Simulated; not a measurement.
## Si_V in LaVO4 (I4_1/amd): do finer grids matter?

Question: how much does the real-space grids and precision change the (0/−1) level of Si_V in LaVO4 (I4_1/amd), and what does each choice cost? Model: a cell of 48 host atoms with 1 V taken out and 1 Si put in.

Program: an electronic-structure code. Level of theory: plane-wave PAW DFT; relaxations with PBEsol, then single points with PBEsol, on supercells at fixed charge in a uniform background. Results are calculated unless marked as measured.

This is a report of a sequence of runs, with most program output left out.

**1. The structure**

The cell holds 48 atoms: 8 La, 7 V, 1 Si and 32 O. Cell: a = 9.866 Å, b = 9.866 Å, c = 10.511 Å, α = 57.8°, β = 57.8°, γ = 64.4°. It derives from LaVO4 (space group I4_1/amd). Nearest the centre at fractional (0.750, 0.750, 0.250): Si16 at 0.00 Å, O20 at 1.71 Å, O31 at 1.71 Å, O48 at 1.71 Å, O35 at 1.71 Å, La3 at 3.24 Å, La1 at 3.24 Å, O27 at 3.62 Å. The cell carries charge −1.

Known beforehand: the electronic dielectric constant, (3.93, 3.93, 4.89), and the static one, (10.92, 10.92, 15.62), computed on the host (DFPT, PBEsol).

The cell's shortest repeat is 9.9 Å.

**2. Relaxing both charge states, PBEsol**

The study needs fixed structures, so each charge is relaxed once, at the zone centre alone, from small random displacements that break the symmetry of the site.

Input file qm1.relax/input.yaml:

```yaml
crystal:
  lattice:
    - [0.0, 7.43239134, 6.48806959]
    - [7.43239134, 0.0, 6.48806959]
    - [7.43239134, 7.43239134, 0.0]
  atoms:
    - { symbol: La, position: [0.0, 0.0, 0.0] }
    - { symbol: La, position: [0.25, 0.25, 0.25] }
    - { symbol: La, position: [0.5, 0.5, 0.5] }
    - { symbol: La, position: [0.75, 0.75, 0.75] }
    - { symbol: La, position: [0.125, 0.625, 0.875] }
    - { symbol: La, position: [0.375, 0.875, 0.125] }
    - { symbol: La, position: [0.625, 0.125, 0.375] }
    - { symbol: La, position: [0.875, 0.375, 0.625] }
[... 36 atom lines left out ...]
    - { symbol: O, position: [0.17273, 0.995245, 0.32727] }
    - { symbol: O, position: [0.42273, 0.245245, 0.57727] }
    - { symbol: O, position: [0.67273, 0.495245, 0.82727] }
    - { symbol: O, position: [0.92273, 0.745245, 0.07727] }
  supercell: [1, 1, 1]
  defects: [{ substitution: { at: 15, symbol: Si } }]
total_charge: -1
basis:
  ecutwfc: 420
  xc_grid: 2
hamiltonian:
  xc: pbesol
  pseudopotentials: { kind: paw, paw: { folder: soft_1 }, xc_functional: pbe }
kpoints:
  mp_grid: { grid: [1, 1, 1] }
scf:
  occupations: { method: fixed }
  max_iter: 100
output:
  forces: true
  charged_corrections:
    epsilon: [3.93, 3.93, 4.89]
    static_epsilon: [10.92, 10.92, 15.62]
    defect_position: [0.75, 0.75, 0.25]
relax:
  f_tol: 0.02
  max_steps: 60
  random_displacement: { amplitude: 0.05, seed: 9228 }
checkpoint:
  write: "../qm1.relax.run"
  compress: false
  write_wavefunctions: true
  write_every: 100000
```

On the command line:

```bash
> dft run input.yaml --threads 8 --pin off --max-ram 17899MiB --backend cpu --events-out ev --progress --plain --runs-dir out
```

Elapsed: 14 s, on 8 threads of AMD EPYC 7B13 (Zen 3), shared host; peak memory 1.1 GiB; 90 s of CPU time.

Relaxation path:

```
step  energy less that of the first step (eV)  largest force component (eV/Å)
   1                                   0.0000                          3.1398
   2                                  -1.0424                          1.6923
   3                                  -1.7297                          0.1989
   4                                  -1.7477                          0.0245
   5                                  -1.7482                          0.0040
```

The atoms that moved most (Å, from the sites as typed, ahead of the random displacement, the mean shift of all atoms taken out):

```
atom      dx      dy      dz  length
 La6   0.000   0.090   0.044   0.100
 La7  -0.089  -0.001  -0.044   0.100
 La5   0.089  -0.001  -0.044   0.099
 La8   0.000  -0.088   0.044   0.098
 La1   0.000   0.001  -0.063   0.063
 La3  -0.001   0.001   0.063   0.063
 O31  -0.001   0.039   0.039   0.056
 O35  -0.039   0.001  -0.039   0.055
```

Neighbours of Si16 at the end:

```
atom  distance (Å)
 O31         1.657
 O20         1.657
 O35         1.657
 O48         1.657
 La1         3.181
 La3         3.181
 O44         3.667
 O37         3.667
 O27         3.667
 O22         3.667
```

```
charge  moment set (μB)  steps  largest displacement (Å)  time
    −1                0      5                      0.10  14 s
     0                1      6                      0.08  32 s
```

The relaxation ends 36 meV an atom lower than the displaced start, with a largest force component of 0.0040 eV/Å.

**3. First setting: xc grid 1, density cutoff 4×**

Exchange and correlation are summed on a grid, and the density has a cutoff of its own. Both cost time, so it pays to know whether the level notices them.

Input file qm1.x1r4auto/input.yaml:

```yaml
crystal:
  checkpoint: "../qm1.relax.run"
  host: checkpoint
total_charge: -1
basis:
  ecutwfc: 420
  xc_grid: 1
  ecutrho_ratio: 4
  precision: auto
hamiltonian:
  xc: pbesol
  pseudopotentials: { kind: paw, paw: { folder: soft_1 }, xc_functional: pbe }
kpoints:
  mp_grid: { grid: [1, 1, 1] }
scf:
  occupations: { method: fixed }
  max_iter: 100
output:
  forces: true
  charged_corrections:
    epsilon: [3.93, 3.93, 4.89]
    static_epsilon: [10.92, 10.92, 15.62]
    defect_position: [0.75, 0.75, 0.25]
  eigenvalues: true
checkpoint:
  write: "../qm1.x1r4auto.run"
  compress: false
  write_wavefunctions: false
  write_every: 100000
```

The job ended after 4.8 s (8 threads; peak memory 1 GiB).

Both charges and the host at this setting go to place-levels, which corrects for the image charge and aligns the potentials.

Input file levels.x1r4auto.yaml:

```yaml
host:
  run: host.x1r4auto.run
  levels_from: { run: edges.x1r4auto.run }
states: [qm1.x1r4auto.run, q0_M1.x1r4auto.run]
geometry_from:
  qm1.x1r4auto.run: qm1.relax.run
  q0_M1.x1r4auto.run: q0_M1.relax.run
  host.x1r4auto.run: host.relax.run
```

On the command line:

```bash
> dft place-levels levels.x1r4auto.yaml -- --threads 8 --pin off --max-ram 17899MiB
```

The job ended after 0.15 s (8 threads).

At this setting the gap is 3.050 eV and (0/−1) lies 0.478 eV above the valence top.

**4. The other settings**

In the defect's inputs only the studied keys change. One input of each further setting:

qm1.x2r4auto/input.yaml, as its differences from qm1.x1r4auto/input.yaml of step 3:

```diff
@@ -6,3 +6,3 @@
   ecutwfc: 420
-  xc_grid: 1
+  xc_grid: 2
   ecutrho_ratio: 4
@@ -25,3 +25,3 @@
 checkpoint:
-  write: "../qm1.x1r4auto.run"
+  write: "../qm1.x2r4auto.run"
   compress: false
```

qm1.x3r4auto/input.yaml, as its differences from qm1.x2r4auto/input.yaml of step 4:

```diff
@@ -6,3 +6,3 @@
   ecutwfc: 420
-  xc_grid: 2
+  xc_grid: 3
   ecutrho_ratio: 4
@@ -25,3 +25,3 @@
 checkpoint:
-  write: "../qm1.x2r4auto.run"
+  write: "../qm1.x3r4auto.run"
   compress: false
```

qm1.x2r6auto/input.yaml, as its differences from qm1.x3r4auto/input.yaml of step 4:

```diff
@@ -6,4 +6,4 @@
   ecutwfc: 420
-  xc_grid: 3
-  ecutrho_ratio: 4
+  xc_grid: 2
+  ecutrho_ratio: 6
   precision: auto
@@ -25,3 +25,3 @@
 checkpoint:
-  write: "../qm1.x3r4auto.run"
+  write: "../qm1.x2r6auto.run"
   compress: false
```

qm1.x2r9auto/input.yaml, as its differences from qm1.x2r6auto/input.yaml of step 4:

```diff
@@ -7,3 +7,3 @@
   xc_grid: 2
-  ecutrho_ratio: 6
+  ecutrho_ratio: 9
   precision: auto
@@ -25,3 +25,3 @@
 checkpoint:
-  write: "../qm1.x2r6auto.run"
+  write: "../qm1.x2r9auto.run"
   compress: false
```

qm1.x2r4f64/input.yaml, as its differences from qm1.x2r9auto/input.yaml of step 4:

```diff
@@ -7,4 +7,4 @@
   xc_grid: 2
-  ecutrho_ratio: 9
-  precision: auto
+  ecutrho_ratio: 4
+  precision: f64
 hamiltonian:
@@ -25,3 +25,3 @@
 checkpoint:
-  write: "../qm1.x2r9auto.run"
+  write: "../qm1.x2r4f64.run"
   compress: false
```

qm1.x1r3auto/input.yaml, as its differences from qm1.x2r4f64/input.yaml of step 4:

```diff
@@ -6,5 +6,5 @@
   ecutwfc: 420
-  xc_grid: 2
-  ecutrho_ratio: 4
-  precision: f64
+  xc_grid: 1
+  ecutrho_ratio: 3
+  precision: auto
 hamiltonian:
@@ -25,3 +25,3 @@
 checkpoint:
-  write: "../qm1.x2r4f64.run"
+  write: "../qm1.x1r3auto.run"
   compress: false
```

**5. Result against cost**

Times of the states on 8 threads of AMD EPYC 7B13 (Zen 3), shared host; the host is run again at each setting:

```
                real-space grids and precision  gap (eV)  (0/−1) above the valence top (eV)  under the conduction bottom (eV)  level less that at xc grid 2, density cutoff 9× (meV)  time, both charge states  time, host and placing  peak memory of a state (GiB)
                  xc grid 1, density cutoff 4×     3.050                              0.478                             2.572                                                      0                      13 s                    14 s                           1.4
                  xc grid 2, density cutoff 4×     3.050                              0.478                             2.572                                                      0                      14 s                    14 s                           1.5
                  xc grid 3, density cutoff 4×     3.050                              0.478                             2.572                                                      0                      17 s                    14 s                           1.7
                  xc grid 2, density cutoff 6×     3.050                              0.478                             2.572                                                      0                      15 s                    15 s                           1.8
                  xc grid 2, density cutoff 9×     3.050                              0.478                             2.572                                                      0                      19 s                    16 s                           2.4
xc grid 2, density cutoff 4×, double precision     3.050                              0.478                             2.572                                                      0                      19 s                    14 s                           1.3
                  xc grid 1, density cutoff 3×     3.050                              0.478                             2.572                                                      0                      14 s                    22 s                           1.4
```

**6. Outcome**

```yaml
0_minus_1_level_xc_grid_1_density_cutoff_4x: 0.48 eV
0_minus_1_level_xc_grid_2_density_cutoff_4x: 0.48 eV
0_minus_1_level_xc_grid_3_density_cutoff_4x: 0.48 eV
0_minus_1_level_xc_grid_2_density_cutoff_6x: 0.48 eV
0_minus_1_level_xc_grid_2_density_cutoff_9x: 0.48 eV
0_minus_1_level_xc_grid_2_density_cutoff_4x_double_precision: 0.48 eV
0_minus_1_level_xc_grid_1_density_cutoff_3x: 0.48 eV
```

**Reading.** Over the settings in the table the level spans 0.000 eV; 6 of the 6 other distinct settings kept lie within 0.02 eV of the reference (xc grid 2, density cutoff 9×, 0.48 eV); times on a shared host scatter too much to rank them. Only the charges −1 and 0 were run, each from one start, so (0/−1) need not be a change between stable states. The program calls the alignment of potentials doubtful in this cell, and the corrections (0.00 and 0.30 eV for the two states) enter the level by their difference, 0.30 eV: its value is uncertain, though the differences between settings are less so. Keep in mind: sampling at the zone centre alone can move energies of charged and open-shell states by tenths of an eV or more in cells of this size; PBEsol makes the gap too small and tends to spread out bound carriers; spin–orbit coupling, which can matter with heavy atoms, is left out.

[Logs are printed without paths, hosts, clocks, repeated set-up lines and the standing remarks that a program may print on its own settings, such as how far it seeks lower states.]

[Hosts, paths, dates, database ids (printed as entryN), source tags and the programs' standing remarks are cut or masked in the printed files.]

[Where a table of states has a column of steps, it counts the stored structures, which are thinned; the runs took as many ionic steps or more.]

[For some hosts the program warned that the k-mesh of the response run may be too coarse for force constants and the static dielectric constant; such warnings are not shown here.]
